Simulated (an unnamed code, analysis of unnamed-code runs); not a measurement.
# Al2O3 (R-3c): V_Al, q = −1, part 2 of 2

Wanted: the geometry of V_Al at charge −1 in Al2O3 (R-3c), and the states that it brings. We take a cell of 80 host atoms with 1 Al taken out.

unnamed code; plane-wave PAW DFT, PBE; relaxation and single points of a defect supercell at fixed charge in a uniform background.

So far: Set-up; Relaxing the atoms, PBE.

## Step 3: Single point

Level of this step: plane-wave PAW DFT, PBE; single point of a charged defect supercell on the structure relaxed with PBE; PAW set soft_1 (unnamed code).

This run also reports how far each state near the gap is spread, and the spin density at the nuclei.

Contents of qm1_M2.point/input.yaml:

```yaml
crystal:
  checkpoint: "../qm1_M2.relax_smeared.run"
  host: checkpoint
total_charge: -1
basis:
  ecutwfc: 420
  xc_grid: 2
hamiltonian:
  xc: pbe
  pseudopotentials: { kind: paw, paw: { folder: soft_1 } }
kpoints:
  mp_grid: { grid: [1, 1, 1] }
magnetization:
  spin_polarized: true
  initial_magnetization: 2
  spin_locking: { lock_magnetization: hard }
scf:
  occupations: { method: fermi_dirac, width: 0.01 }
  max_iter: 80
output:
  forces: true
  eigenvalues: true
  charged_corrections:
    epsilon: [3.29, 3.29, 3.26]
    static_epsilon: [9.66, 9.66, 11.75]
    defect_position: [0.426056, 0.426056, 0.426056]
  eigenstates: { localisation: true }
  populations: true
  efg: {}
  band_densities: [{ bands: [v1, v1] }, { bands: [c1, c1] }]
  write_density: true
  write_potential: true
  volumetric_format: npy
checkpoint:
  read: "../qm1_M2.relax_smeared.run"
  write: "../qm1_M2.point.run"
  compress: false
  write_wavefunctions: false
  write_every: 100000
```

Command:

```bash
dft run input.yaml --threads 4 --pin off --max-ram 7536MiB --backend cpu --events-out ev --progress --plain --runs-dir out
```

Numbers of over 12 decimals in the logs are rounded to 6 here.

The log of the run:

```text
[...]
crystal.checkpoint: the structure is that of <dir>, a `relax` run, at its step 8: its result, under pbe at a charge of -1 e; 79 atoms read, 0 with a starting moment; crystal.structure_sha256 for this input is
[...]
Crystal: 79 atoms, lattice volume = 700.532 Å³
Basis set: ecut = 420 eV, 13721 PW (Γ), exchange–correlation on 144×144×144 points (8 copies of the dense FFT grid, shifted against one another)
Bands: 271, of which v1, the nominal top of the filled ones, is band 191 counted from 1 (190 counted from 0)
Symmetry: 1 space group operations
[...]
k-points: 1
[...]
Stability of the state it starts from, as read at its close in the collinear treatment: not read negative (Ritz values of 1 − χ₀K, real part plus size of imaginary part, from 1.0 to 1.3, by its mixing steps under no symmetry); [...]
Starting moments: Σ|m| = 2 μB on 79 of 79 sites; this step starts from the density that it was given
[...]
SCF iter   1: F=—  HF=-44000.245771 eV  |F-HF|=—  |Δ(HF+E_count)|=         —  Δρ=9.40e-7 (↑3.05e-7 ↓9.40e-7)  dr2=8.75e-9  dr2_m=1.57e-9  M=2.000 μB ∫|m|=2.167 μB  β_m=0.30  ethr=7.35e-12  ⟨swp⟩=3.0  Hψ=1286  notcnv=0
[...]
SCF iter   3: F=-44000.245771 eV  HF=-44000.245771 eV  |F-HF|=2.91e-11  |Δ(HF+E_count)|=  9.17e-10  Δρ=3.93e-7 (↑2.28e-7 ↓3.93e-7)  dr2=1.63e-9  dr2_m=3.04e-10  M=2.000 μB ∫|m|=2.167 μB  ethr=2.29e-12  ⟨swp⟩=7.0  Hψ=2252  notcnv=0
SCF 1 converged in 3 iterations: F = -44000.245771 eV  dr2 = 1.63e-9
[...]
SCF converged after 3 iterations
[...]
Magnetization: 2.0000 μB (192.0000 up, 190.0000 down)
Absolute magnetization: 2.1684 μB (∫|ρ↑−ρ↓|, with the PAW one-centre terms)
[...]
Per-site moments (μB) at R_I (Å): [(-0.000710768, 0.774745), (-0.000151495, 0.770963), (-2.7606070775840514e-5, 0.771405), [... 76 left out ...]
Free energy (F): -44000.245771 eV
[...]
Internal energy: -44000.245601 eV  (E = F + TS)
E sigma→0 (E₀):  -44000.245686 eV
Entropy (-TS):   -0.000170 eV (-0.002 meV/atom)
Fermi energy:    7.517889 (↑ 10.122486, ↓ 7.517889) eV
[...]
--- Forces (eV/Å), atoms counted from 1 ---
  atom   1  Al    -0.00123177     0.00037063     0.00805040
  atom   2  Al    -0.00009027    -0.00016729     0.00022867
  [... 14 atoms left out ...]
  atom  17  O      0.00142068     0.00231323    -0.00066391
  [... 1 atom left out ...]
  atom  19  O      0.00290953    -0.00166176     0.00323562
  [... 4 atoms left out ...]
  atom  24  O     -0.00086908    -0.00214922    -0.00237726
  atom  25  O     -0.00271925    -0.00119594     0.00415044
  [... 6 atoms left out ...]
  atom  32  Al     0.00090497     0.00893461    -0.00902772
  [... 13 atoms left out ...]
  atom  46  O     -0.00180309     0.00091458    -0.00197153
  [... 1 atom left out ...]
  atom  48  O      0.00054074     0.00250921     0.00360344
  [... 3 atoms left out ...]
  atom  52  Al    -0.00520379    -0.00378032    -0.00584571
  [... 9 atoms left out ...]
  atom  62  Al     0.00782892    -0.00467005    -0.00886958
  [... 17 atoms left out ...]
  max |Σ_I F_I| component: 6.11e-6 eV/Å
--- PAW observables at the nuclei: V_zz in 10²¹ V/m², potentials from the cell's mean, atoms counted from 1 ---
  atom   1  Al V_zz =    +0.432503   η = 0.0029   by run symmetry: allowed
            electrostatic potential = -1231.006906 V   contact ρ = 10122.972869 e/Å³   contact ρ_s (e/Å³): all electrons -0.042348, valence -0.042755
  [... 30 lines on atoms farther from the defect left out ...]
  atom  17  O  V_zz =    -3.010096   η = 0.8581   by run symmetry: allowed
[...]
atom  19  O  V_zz =    +6.227418   η = 0.6864   by run symmetry: allowed
[...]
atom  24  O  V_zz =    -3.000719   η = 0.8615   by run symmetry: allowed
[...]
atom  25  O  V_zz =    +6.228932   η = 0.6863   by run symmetry: allowed
[...]
atom  32  Al V_zz =    -0.923283   η = 0.6877   by run symmetry: allowed
[...]
atom  46  O  V_zz =    -3.005227   η = 0.8604   by run symmetry: allowed
[...]
atom  48  O  V_zz =    +6.223386   η = 0.6867   by run symmetry: allowed
[...]
atom  52  Al V_zz =    -0.925679   η = 0.6874   by run symmetry: allowed
[...]
atom  62  Al V_zz =    -0.923772   η = 0.6899   by run symmetry: allowed
[...]
F Makov-Payne    = n/a  (the rows are of the electrons' constant alone; dft place-levels tells what screens the charge)
[...]
--- Band table (eV) ---
[...]
--- Löwdin populations: 79 sites ---
  site symbol       q [e]    m [muB]
     0     Al      1.7294    -0.0043
     1     Al      1.7340    -0.0010
  [... 14 atoms left out ...]
    16      O      6.7831     0.1160
  [... 1 atom left out ...]
    18      O      6.6590     0.3766
  [... 4 atoms left out ...]
    23      O      6.7829     0.1164
    24      O      6.6590     0.3766
  [... 6 atoms left out ...]
    31     Al      1.7133    -0.0080
  [... 13 atoms left out ...]
    45      O      6.7829     0.1162
  [... 1 atom left out ...]
    47      O      6.6590     0.3765
  [... 3 atoms left out ...]
    51     Al      1.7133    -0.0080
  [... 9 atoms left out ...]
    61     Al      1.7133    -0.0080
  [... 17 atoms left out ...]
  spilling = 0.007620 (of n_electrons = 382.000000)
--- Band densities, each state counted as filled ---
  window                                       electrons  max residual (eV)  cut levels
  bands: [v1, v1]                    1.000000 + 1.000000             1.0e-5           2
  bands: [c1, c1]                    1.000000 + 1.000000             1.0e-5           1
```

It took 15 s on 4 threads of Arm Neoverse V2, shared host; peak memory 1.3 GiB.

The column dr2 measures how far the density is from self-consistency, as an energy; F and HF (Harris–Foulkes) agree once it is small.

From eigenstates.tsv, first k-point; energies on the run's zero. The participation number counts the atoms that a state is spread over, of 79; bands count from 0.

```tsv
spin	band	energy (eV)	occupation	participation	largest share on	share
down	184	6.925	1.00	30.8	O5	0.11
down	185	6.925	1.00	30.6	O8	0.10
down	186	7.043	1.00	18.2	O19	0.11
down	187	7.402	1.00	8.4	O17	0.29
down	188	7.403	1.00	8.5	O24	0.25
down	189	7.449	1.00	11.2	O24	0.16
down	190	7.593	0.00	6.8	O25	0.33
down	191	7.594	0.00	6.8	O48	0.29
down	192	13.023	0.00	78.1	O36	0.01
down	193	15.449	0.00	64.5	O36	0.02
down	194	15.542	0.00	64.1	O35	0.02
up	186	6.914	1.00	41.7	O74	0.04
up	187	6.983	1.00	38.0	O25	0.07
up	188	6.983	1.00	37.9	O48	0.06
up	189	7.229	1.00	6.6	O24	0.32
up	190	7.229	1.00	6.7	O17	0.32
up	191	7.234	1.00	14.2	O17	0.15
up	192	13.003	0.00	78.1	O36	0.01
up	193	15.435	0.00	64.6	O37	0.02
up	194	15.523	0.00	64.1	O35	0.02
up	195	16.105	0.00	64.1	Al73	0.04
up	196	16.186	0.00	52.3	Al61	0.04
```

Under PBE at the zone centre alone, the highest filled state is spin down, spread over 11 of 79 atoms, and the lowest empty one, 0.14 eV above it, is spin down, spread over 7 of 79 atoms.

Valence electrons by atom (Löwdin), nearest atoms first, with the excess over far atoms of the same element, which can also hold differences between inequivalent host sites (the log counts sites from 0):

```tsv
atom	distance from the centre (Å)	electrons	excess
O48	2.05	6.659	-0.132
O19	2.05	6.659	-0.132
O25	2.05	6.659	-0.132
O17	2.13	6.783	-0.008
O46	2.13	6.783	-0.008
O24	2.13	6.783	-0.009
Al1	2.50	1.729	-0.004
Al52	2.70	1.713	-0.021
```

The largest moments in the atoms' spheres: O25 0.30, O19 0.30, O48 0.30, O78 0.09, O79 0.09, O75 0.09 μB.

Contact couplings A = (2/3) μ0 ge μB gN μN ρs / (2S h), for each element's most abundant magnetic isotope:

```tsv
atom	isotope	distance from the centre (Å)	contact spin density (e/Å³)	A (MHz)
O25	17O	2.05	0.275	-12.4
O19	17O	2.05	0.275	-12.4
O48	17O	2.05	0.275	-12.4
Al70	27Al	5.81	-0.125	-10.8
Al33	27Al	3.55	-0.0723	-6.2
Al63	27Al	3.55	-0.0723	-6.2
Al53	27Al	3.54	-0.0723	-6.2
Al32	27Al	2.71	-0.0721	-6.2
Al62	27Al	2.71	-0.0721	-6.2
Al52	27Al	2.70	-0.0720	-6.2
```

Spin density in the ac plane at fractional y = 0.426, through the centre, with atoms of O and Al within 0.45 Å of it.

Values in e/Å³, 13 rows by 16 columns, each cell a mean:
```
0.00 0.00 0.00 0.00 0.00 0.00 0.00 0.00 0.00 0.00 0.00 0.00 0.00 0.00 0.00 0.00
0.00 0.00 0.00 0.00 0.00 0.00 0.00 0.00 0.00 0.00 0.00 0.00 0.00 0.00 0.00 0.00
0.00 0.00 0.00 0.01 0.00 0.00 0.00 0.00 0.00 0.00 0.00 0.00 0.00 0.00 0.00 0.00
0.00 0.00 0.01 0.07 0.03 0.00 0.00 0.01 0.00 0.00 0.00 0.00 0.00 0.00 0.00 0.00
0.00 0.00 0.00 0.01 0.07 0.11 0.01 0.00 0.01 0.00 0.00 0.00 0.00 0.00 0.00 0.00
0.00 0.00 0.00 0.00 0.01 0.06 0.02 0.00 0.00 0.00 0.00 0.00 0.00 0.00 0.00 0.00
0.00 0.00 0.00 0.00 0.00 0.00 0.00 0.00 0.00 0.00 0.00 0.00 0.00 0.00 0.00 0.00
0.00 0.00 0.00 0.00 0.00 0.00 0.00 0.00 0.00 0.00 0.00 0.00 0.00 0.00 0.00 0.00
0.00 0.00 0.00 0.00 0.00 0.00 0.00 0.00 0.00 0.00 0.00 0.00 0.00 0.00 0.00 0.00
0.00 0.00 0.00 0.00 0.00 0.00 0.00 0.01 0.02 0.00 0.00 0.00 0.00 0.00 0.00 0.00
0.00 0.00 0.00 0.00 0.00 0.00 0.00 0.01 0.02 0.00 0.00 0.00 0.00 0.00 0.00 0.00
0.00 0.00 0.00 0.00 0.00 0.00 0.00 0.00 0.02 0.01 0.00 0.00 0.00 0.00 0.00 0.00
0.00 0.00 0.00 0.00 0.00 0.00 0.00 0.00 0.00 0.00 0.00 0.00 0.00 0.00 0.00 0.00
```
Columns run along a (10.4 Å), rows up along c (10.4 Å). Atoms in or near the plane, at fractional coordinates: O at (0.03, 0.22), O at (0.28, 0.13), Al at (0.42, 0.93), O at (0.03, 0.72), O at (0.26, 0.64), Al at (0.93, 0.43), O at (0.53, 0.21), O at (0.78, 0.13), Al at (0.92, 0.92), O at (0.53, 0.72), O at (0.78, 0.62).

Electrostatic potential energy in the ac plane at fractional y = 0.426, through the centre, with atoms of O and Al within 0.45 Å of it. With pseudopotentials it is smooth inside the atoms' cores, unlike the true potential.

Ten even steps from '0' (-22 eV) to '9' (15 eV), each cell a mean:
```
78999988854775689999888746755
58999888874798468999888755996
46898877776467457898877775587
46888865677754457888765677544
67889875457877678898754467876
57899876446774368899875457863
02789863467783005889875667860
00588850037887202788840168885
75677884017999855778861017999
99887888658999998888886216899
99988889999999999988888766789
99999889999999999999888744457
78999999999999999999888745864
57999888999999999999888755996
46899877789999999998877775577
46899865568999999998765677644
67889875446899999998754467876
57899987545787789999875457863
03789986666784027899875667860
00588871047887102788840168885
75678883005899744678861017999
99887887414899998877886216899
99988888866788999988888766789
99999888754456899999888744468
```
Columns run along a (10.4 Å; values clipped at the 3rd and 97th percentile), rows up along c (10.4 Å). Atoms in or near the plane, at fractional coordinates: O at (0.03, 0.22), O at (0.28, 0.13), Al at (0.42, 0.93), O at (0.03, 0.72), O at (0.26, 0.64), Al at (0.93, 0.43), O at (0.53, 0.21), O at (0.78, 0.13), Al at (0.92, 0.92), O at (0.53, 0.72), O at (0.78, 0.62).

Valence density in the ac plane at fractional y = 0.426, through the centre, with atoms of O and Al within 0.45 Å of it. It is the smooth field of the valence electrons, not physical close to the nuclei.

Values in e/Å³, 13 rows by 16 columns, each cell a mean:
```
0.2 0.1 0.1 0.4 0.4 0.2 0.1 0.1 0.2 0.1 0.1 0.4 0.4 0.2 0.1 0.1
0.2 0.2 0.1 0.3 0.6 0.4 0.2 0.1 0.2 0.2 0.1 0.3 0.6 0.4 0.2 0.1
0.4 0.1 0.1 0.2 0.3 0.2 0.3 0.7 0.4 0.1 0.1 0.2 0.2 0.2 0.3 0.7
2.8 0.6 0.2 0.9 1.5 0.4 0.3 1.8 2.8 0.5 0.1 0.6 1.1 0.4 0.3 1.8
1.5 0.9 0.2 0.7 2.9 1.5 0.2 0.4 1.5 0.9 0.2 0.5 3.1 2.2 0.3 0.4
0.1 0.2 0.1 0.1 0.3 0.5 0.2 0.0 0.1 0.2 0.1 0.1 0.6 1.2 0.5 0.1
0.1 0.1 0.1 0.2 0.1 0.0 0.0 0.0 0.0 0.1 0.1 0.3 0.2 0.2 0.2 0.1
0.2 0.2 0.2 0.5 0.5 0.1 0.0 0.0 0.0 0.1 0.1 0.5 0.7 0.3 0.1 0.1
0.2 0.1 0.1 0.2 0.4 0.3 0.1 0.1 0.0 0.0 0.1 0.2 0.4 0.3 0.2 0.3
1.2 0.2 0.1 0.3 0.3 0.2 0.3 0.9 0.7 0.1 0.1 0.3 0.4 0.2 0.4 1.4
2.9 1.0 0.2 0.7 2.5 1.0 0.2 1.1 2.8 0.9 0.2 0.7 2.6 1.1 0.2 1.1
0.4 0.5 0.2 0.3 1.9 2.2 0.4 0.2 0.6 0.6 0.2 0.3 1.9 2.3 0.4 0.1
0.1 0.1 0.1 0.1 0.2 0.5 0.3 0.1 0.1 0.1 0.1 0.1 0.2 0.5 0.3 0.1
```
Columns run along a (10.4 Å), rows up along c (10.4 Å). Atoms in or near the plane, at fractional coordinates: O at (0.03, 0.22), O at (0.28, 0.13), Al at (0.42, 0.93), O at (0.03, 0.72), O at (0.26, 0.64), Al at (0.93, 0.43), O at (0.53, 0.21), O at (0.78, 0.13), Al at (0.92, 0.92), O at (0.53, 0.72), O at (0.78, 0.62).

From the caveats of place-levels on the PBE run of this state at the zone centre alone, each cut to its opening words:

- charge −1 (2 μB): it parts from the run at its places by a charge that spreads by about 1.6 Å along one vector (1.4 Å or more is wide), by the spins about the atoms, where the [...]
- charge −1 (2 μB): its only k-point is the zone centre, where a defect's energies can be off by tenths of an eV or more
- charge −1 (2 μB): its displacements don't fall off away from the defect: farther atoms stand 0.016 Å off the host's places

## Step 4: Results

```
charge                                                                 : −1
total moment                                                           : 2.00 μB, locked in the input
energy gained in the first finished relaxation of this state as set up : 4.02 eV, from the randomly displaced start
largest displacement from the ideal sites                              : 0.18 Å
atoms nearest to the centre                                            : O 2.05, O 2.05, O 2.05, O 2.13, O 2.13, O 2.13 Å
correction by place-levels, image charge and alignment (PBE)           : 0.54 eV
highest filled state at the first k-point                              : spin down, spread over 11 of 79 atoms
lowest empty state at the first k-point                                : 0.14 eV above it, spin down, spread over 7 of 79 atoms
largest moment in an atom's sphere                                     : 0.30 μB on O25; 2 others come within a tenth of that
largest contact hyperfine coupling                                     : -12.4 MHz (17O, O25)
```

**Reading.** At charge −1 the cell relaxes by 4.02 eV from its start (a figure that depends in part on that start) in its first finished relaxation; after the last one (PBE) atoms stand up to 0.18 Å from the ideal sites; at the first k-point the highest filled state is spread over 11 of 79 atoms and the lowest empty one lies 0.14 eV above it. place-levels (PBE) holds charge −1 at 2 μB (lowest) and 0 μB (0.29 eV over the lowest), and puts (0/−1) at 0.62 eV above the valence top, with a gap of 5.85 eV. The energy fell by 4.018 eV from the randomly displaced start; against the sites as typed, O19 ends farthest off, by 0.18 Å. Against a neutral run at the same places, place-levels reads the difference in charge as wide (1.59 Å where it is widest against the cell, wide from 1.37 Å); the carrier so read can be that of either run. Keep in mind: sampling at the zone centre alone can move energies of charged and open-shell states by tenths of an eV or more in cells of this size; PBE makes the gap too small and tends to spread out bound carriers.

[Logs are printed without paths, hosts, clocks, repeated set-up lines and the standing remarks that a program may print on its own settings, such as how far it seeks lower states.]

[Hosts, paths, dates, database ids (printed as entryN), source tags and the programs' standing remarks are cut or masked in the printed files.]

[A defect's name tells the site on which it was built; relaxed atoms can leave that site.]

[For some hosts the program warned that the k-mesh of the response run may be too coarse for force constants and the static dielectric constant; such warnings are not shown here.]
